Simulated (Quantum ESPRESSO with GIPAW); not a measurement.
# How 17O shifts follow the surroundings

All values are calculated: GIPAW with PBEsol, plane-wave PAW files from pslibrary 1.0.0 recipes, without spin-orbit coupling and without the macroscopic shape term, which differs by a few ppm between crystals (Quantum ESPRESSO with GIPAW, a patched development version). 

Some cells are computed entries of the Materials Project and may be hypothetical forms.

One O site from each crystal (a cation's neighbours lie within 1.2 to 1.3 times its shortest bond, with room for larger anions, an anion's are the cations that count it, and covalent partners count by their radii):

| crystal | space group | surroundings | neighbours | mean bond (Å) | σ_iso (ppm) | span (ppm) |
| --- | --- | --- | --- | --- | --- | --- |
| MgH12Br2O6 | C2/m | water; 3 neighbours | 3 | 1.352 | 249.3 | 76.2 |
| Al2O3 | Cmc2_1 | tricluster; 3 neighbours | 3 | 1.795 | 213.1 | 34.6 |
| Al2O3 | Pnnm | tricluster; 3 neighbours | 3 | 1.817 | 210.2 | 54.2 |
| BaH4Br2O2 | C2/c | water; 4 neighbours | 4 | 1.933 | 192.3 | 29.3 |
| Al2O3 | P-6m2 | bound to Al3 | 3 | 1.795 | 184.8 | 10.3 |
| B2O3 | Cmc2_1 | bridging B-O-B, 138° | 2 | 1.381 | 183.4 | 33.9 |
| CO2 | Pbcn | bound to C | 1 | 1.170 | 173.8 | 307.8 |
| Na3BrO | Pm-3m | bound to Na6 | 6 | 2.267 | 165.7 | 0.0 |
| Al2O3 | R-3c | bound to Al4 | 4 | 1.913 | 161.6 | 6.2 |
| Al2O3 | R-3 | bound to Al4 | 4 | 1.916 | 157.8 | 15.6 |
| Al2O3 | R3m | bound to Al4 | 4 | 1.969 | 121.8 | 14.0 |
| Na2CO3 | C2/m | bound to CNa5 | 6 | 2.331 | 77.9 | 218.0 |
| YH3C3O6 | R3m | bound to CY2 | 3 | 2.106 | -59.6 | 418.7 |
| KHC3O2 | P2_1/c | bound to CK3 | 4 | 2.347 | -114.6 | 827.3 |

Ranges by kind of site: Al3: 184.8 to 213.1 ppm (3 sites); Al4: 121.8 to 161.6 ppm (3 sites).

**Question.** Estimate the values for two more sites:

| crystal | space group | surroundings | neighbours | mean bond (Å) |
| --- | --- | --- | --- | --- |
| Al2O3 | P-31c | bound to Al4 | 4 | 1.915 |
| Al2O3 | Pbcn | bound to Al4 | 4 | 1.917 |

Calculated:

| crystal | space group | surroundings | neighbours | mean bond (Å) | σ_iso (ppm) | span (ppm) |
| --- | --- | --- | --- | --- | --- | --- |
| Al2O3 | P-31c | bound to Al4 | 4 | 1.915 | 159.7 | 14.4 |
| Al2O3 | Pbcn | bound to Al4 | 4 | 1.917 | 130.6 | 30.1 |

Al2O3 (P-31c) lies inside the range of the 3 listed sites of the same kind. Al2O3 (Pbcn) lies inside the range of the 3 listed sites of the same kind.

Measured cost of this study's runs, whether or not they are used above (PBEsol), on shared hosts:

| program | run | formula | atoms | k-mesh | cutoff | hardware | runs | wall time |
| --- | --- | --- | --- | --- | --- | --- | --- | --- |
| Quantum ESPRESSO's pw.x | SCF | various | 5 to 28 | 3×2×3 to 7×7×7 | 55 Ry to 65 Ry | 4 MPI ranks of Arm Neoverse V1 | 7 | 53 s to 5.2 min each |
| Quantum ESPRESSO's gipaw.x | NMR shieldings | various | 5 to 28 | 3×2×3 to 7×7×7 | 55 Ry to 75 Ry | 4 MPI ranks of Arm Neoverse V1 | 9 | 3 to 72 min each |
| Quantum ESPRESSO | SCF | MgH12Br2O6 | 21 | 3×3×3 | 65 Ry | 4 MPI ranks of Arm Neoverse V1 | 1 | 3.1 min |
| Quantum ESPRESSO's pw.x | SCF | Na3BrO; Al2O3 | 5 to 20 | 2×3×3 to 6×6×6 | 55 Ry to 75 Ry | 4 MPI ranks of Arm Neoverse V2 | 4 | 30 to 92 s each |
| Quantum ESPRESSO's gipaw.x | NMR shieldings | Na3BrO; Al2O3 | 5 to 20 | 2×3×3 to 6×6×6 | 55 Ry to 75 Ry | 4 MPI ranks of Arm Neoverse V2 | 5 | 64 s to 8.5 min each |
| Quantum ESPRESSO's pw.x | SCF | B2O3 | 10 | 5×5×5 | 55 Ry | 8 MPI ranks of Intel Xeon Platinum 8581C at 2.30GHz (Emerald Rapids) | 1 | 21 s |
| Quantum ESPRESSO's gipaw.x | NMR shieldings | B2O3 | 10 | 5×5×5 | 55 Ry | 8 MPI ranks of Intel Xeon Platinum 8581C at 2.30GHz (Emerald Rapids) | 1 | 2.3 min |
| Quantum ESPRESSO's pw.x | SCF | Al2O3 | 20 | 4×4×2 | 55 Ry | 8 MPI ranks of Arm Neoverse N1 | 1 | 6.5 min |
| Quantum ESPRESSO's gipaw.x | NMR shieldings | Al2O3 | 20 | 4×4×2 | 55 Ry | 8 MPI ranks of Arm Neoverse N1 | 1 | 18 min |
| Quantum ESPRESSO | SCF | Al2O3 | 10 | 4×4×4 | 55 Ry | 4 MPI ranks of Arm Neoverse V2 | 1 | 70 s |

Each time is that of one step. Some steps read the files of earlier runs, which need not all be listed here.

[Hosts, paths, dates, database ids (printed as entryN), source tags and the programs' standing remarks are cut or masked in the printed files.]

[This study's Quantum ESPRESSO runs used a patched development version (8.0dev).]
